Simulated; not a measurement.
# Electron mass and non-parabolicity of zinc-blende GaN carried from LDA to r²SCAN by two-band k·p

The electron mass sets the confinement energies in a quantum well and the density of states of a doped layer. When a second functional gives a wider gap, it is tempting to rescale the mass with two-band k·p theory instead of computing it anew. This is tried here for cubic GaN, going from LDA to r²SCAN in the same cell. The first attempt below contains an error, which is found and corrected further on.

## From the Bloch equation to the mass

Near Γ the periodic parts of the Bloch functions obey

$$H = H_0 + \frac{\hbar^2k^2}{2m_0} + \frac{\hbar}{m_0}\,\mathbf{k}\cdot\mathbf{p}.$$

The conduction minimum has no term linear in $k$. Second-order perturbation theory gives

$$\frac{m_0}{m} = 1 + \frac{2}{m_0}\sum_n \frac{|p_{cn}|^2}{E_c-E_n},$$

where $p_{cn}$ is the momentum matrix element along $\mathbf{k}$. The first approximation is to keep only the p-like valence top. Without spin–orbit coupling it is threefold degenerate, and for $\mathbf{k}$ along a cubic axis only the p state pointing along that axis couples to the s-like conduction state. Then

$$\frac{m_0}{m} = 1 + \frac{E_P}{E_g},\qquad E_P = \frac{2|p_{cv}|^2}{m_0}.$$

The second approximation is that the wave functions, and with them $E_P$, are the same in both functionals, so that $m_0/m-1\propto 1/E_g$.

For the non-parabolicity the two-level problem is solved exactly. With $\varepsilon=\hbar^2k^2/2m_0$ and energies counted from the band edge,

$$(E-\varepsilon)(E-\varepsilon+E_g) = E_P\,\varepsilon.$$

Expanding to order $k^4$ and matching to $E(1+\alpha E)=\hbar^2k^2/2m$ gives

$$\alpha = \frac{(1-m/m_0)^2}{E_g}.$$

## First attempt

The superscripts A and B stand for LDA and r²SCAN. Starting structures of one or more of the runs came from the Materials Project; the cell was relaxed with LDA and kept for r²SCAN.

| quantity | symbol | value | unit | origin |
| --- | --- | --- | --- | --- |
| direct gap at Γ, LDA | $E_g^{A}$ | 1.955 | eV | computed [1] |
| electron conductivity mass at Γ, LDA | $m^{A}$ | 0.177 | m₀ | computed [1] |
| direct gap at Γ, r²SCAN | $E_g^{B}$ | 2.360 | eV | computed [2] |

[1] Computed: unnamed code, DFT LDA, scalar-relativistic, plane waves, PAW.

[2] Computed: unnamed code, DFT r2SCAN, scalar-relativistic, plane waves, PAW.

Constants: $\hbar^2/2m_0$ = 3.81 eV Å².

The LDA gap and mass fix the coupling:

$$E_P = \frac{E_g^{A}}{m^{A}/m_0} = \frac{1.955\ \text{eV}}{0.177} = 11.05\ \text{eV}.$$

With the r²SCAN gap the mass follows:

$$\frac{m^{B}}{m_0} = \frac{1}{1+11.05/2.360} = 0.176.$$

This cannot be right. At fixed $E_P$ a wider gap must make the electron heavier, yet the gap has grown and the mass has dropped slightly below its LDA value of 0.177 $m_0$.

The limit of no coupling shows where the fault lies. There the electron is free, $m=m_0$, and $E_P$ must vanish; the expression used for $E_P$ gives $E_g$ instead. The free-electron term, the 1 in $m_0/m=1+E_P/E_g$, was dropped when $E_P$ was extracted and then kept when the mass was predicted.

## The corrected numbers

With the free-electron term restored,

$$E_P = \left(\frac{m_0}{m^{A}}-1\right)E_g^{A} = \left(\frac{1}{0.177}-1\right)\times 1.955\ \text{eV} = 9.09\ \text{eV}.$$

The Kane parameter $P=(\hbar/m_0)|p_{cv}|$, which measures the coupling per unit wave vector, is

$$P = \sqrt{E_P\,\frac{\hbar^2}{2m_0}} = \sqrt{9.09\ \text{eV}\times 3.81\ \text{eV Å}^2} = 5.88\ \text{eV Å}.$$

The predicted mass is

$$\frac{m^{B}}{m_0} = \frac{1}{1+9.09/2.360} = 0.206,$$

now heavier than in LDA, as it should be.

If the free-electron term is neglected in both steps, which is consistent for $m\ll m_0$, the mass is simply proportional to the gap:

$$\frac{m_{scaled}}{m_0} = 0.177\times\frac{2.360}{1.955} = 0.214.$$

The non-parabolicity follows from the predicted mass:

$$\alpha^{B} = \frac{(1-0.206)^2}{2.360\ \text{eV}} = 0.27\ \text{eV}^{-1}.$$

## Against the r²SCAN band itself

The reference values come from the conduction band computed with r²SCAN.

| quantity | estimate | reference | unit | estimate less reference |
| --- | --- | --- | --- | --- |
| electron mass, constant E_P | 0.206 | 0.183 (a) | m₀ | +0.0230 (+12.6 %) |
| electron mass, proportional to the gap | 0.214 | 0.183 (a) | m₀ | +0.0310 (+16.9 %) |
| electron mass left at its LDA value | 0.177 | 0.183 (a) | m₀ | −0.0060 (−3.3 %) |
| non-parabolicity | 0.27 | 0.46 (a) | 1/eV | −0.190 (−41 %) |

(a) Full calculation, as in [2].

The real test is the change of mass between the functionals. The model predicts a rise of 0.029 $m_0$; the computed rise is 0.006 $m_0$. The two runs differ in plane-wave cutoff as well as in functional, the r²SCAN one being higher. How much this contributes to so small a rise was not tested. Leaving the LDA mass alone does better than either scaling, but only because a stronger effective coupling nearly cancels the effect of the wider gap. Expressed as a Kane energy, the r²SCAN mass requires

$$E_P^{B} = \left(\frac{1}{0.183}-1\right)\times 2.360\ \text{eV} = 10.5\ \text{eV},$$

about a sixth more than the LDA value. This restates the miss and does not explain it.

Remote conduction bands do not explain it either. They push the s band down and subtract a term $C$ from $m_0/m$, so the fitted $E_P$ is really the true one less $CE_g$. In r²SCAN the next conduction levels at Γ lie only about 6 % farther from the s band, while the gap is about a fifth wider. With unchanged matrix elements $CE_g$ therefore grows and the fitted value falls, whereas a rise is needed.

The r²SCAN potential itself acts in the right direction. It depends on the kinetic-energy density and so contains a term $-(\hbar^2/2m_0)\nabla\cdot(w\nabla)$, which adds to the velocity operator. For a uniform $w$ the mass formula becomes

$$\frac{m_0}{m} = (1+w) + (1+w)^2\,\frac{E_P}{E_g}.$$

In r²SCAN $w$ is mostly positive, because exchange is enhanced less where the kinetic-energy density is high. A value of roughly 0.07 would close the gap between prediction and reference, but that figure is fitted to the miss and is no evidence for its cause. The argument gives a sign, not a size. How much of the miss this term covers stays open, and a change in the wave functions, assumed absent above, may contribute as well.

The predicted non-parabolicity is too small by 41 %. Inserting the reference mass would raise it by only about 6 %, so the mass error is not the main cause. Nor is the step from one functional to the other. Fed with the LDA gap and mass, the same formula falls short of the non-parabolicity computed in the LDA run by a similar proportion, and that computed LDA value, scaled with the inverse gap, would land close to the r²SCAN reference. The shortfall is therefore present before anything is carried over. A true $E_P$ larger than the fitted one, partly offset in the mass by higher conduction bands, would bend the band more and could account for it in both functionals; this is not tested here. A computed $\alpha$ is a small difference of two curvatures and the least certain kind of number in the comparison. That both runs show the same shortfall makes a chance error unlikely, but an error common to both would not show.

For this pair of functionals, then, two-band k·p predicts 0.206 $m_0$ and 0.27 eV⁻¹, and neither should replace a computed band. The mass goes wrong in the transfer, because the wider gap alone does not fix it; the non-parabolicity is already wrong within LDA.

## Where the formula holds

The parabolic mass with a small correction $\alpha E$ requires $Pk\ll E_g/2$; the two sides become equal near $k=0.2$ Å⁻¹. Up to about 0.1 eV above the band edge the correction is some 5 % or less, even with the larger, computed $\alpha$. This covers thermal electrons at room temperature, doping up to roughly $10^{19}$ cm⁻³ and the lowest level of wells wider than about 5 nm. Beyond that the full root of the two-level equation is no safe replacement in GaN, because its expansion gives the same $\alpha$ that proved too small. There k·p with more bands is needed, or the computed band structure itself.

The model also needs the valence top to dominate the sum over bands, which becomes less true as the gap widens. In narrow-gap crystals the spin–orbit splitting can rival the gap and must be included; in GaN it is small. The lattice is held still throughout. In a polar crystal such as GaN, coupling to optical phonons makes the measured mass several per cent heavier than the band mass, and a polaron calculation has to supply that part.

Wall times in the study that this comes from, which may hold more runs than are used here (GaN, 2 atoms), all on 2 threads of Arm Neoverse V1, shared host:

| run | level | k-mesh | cutoff | runs | wall time |
| --- | --- | --- | --- | --- | --- |
| cell relaxation | LDA | 10×10×10 | 420 eV | 2 | 2.2 to 8 s each |
| SCF and states at listed k-points, from a saved state | LDA | 10×10×10 | 420 eV | 1 | 2.7 s |
| relaxation of atoms and states at listed k-points | LDA | 8×8×8 | 420 eV | 2 | 5.8 to 6.1 s each |
| SCF | r2SCAN | 10×10×10 | 500 eV | 1 | 2.4 s |
| SCF and states at listed k-points, from a saved state | r2SCAN | 10×10×10 | 500 eV | 1 | 3.9 s |
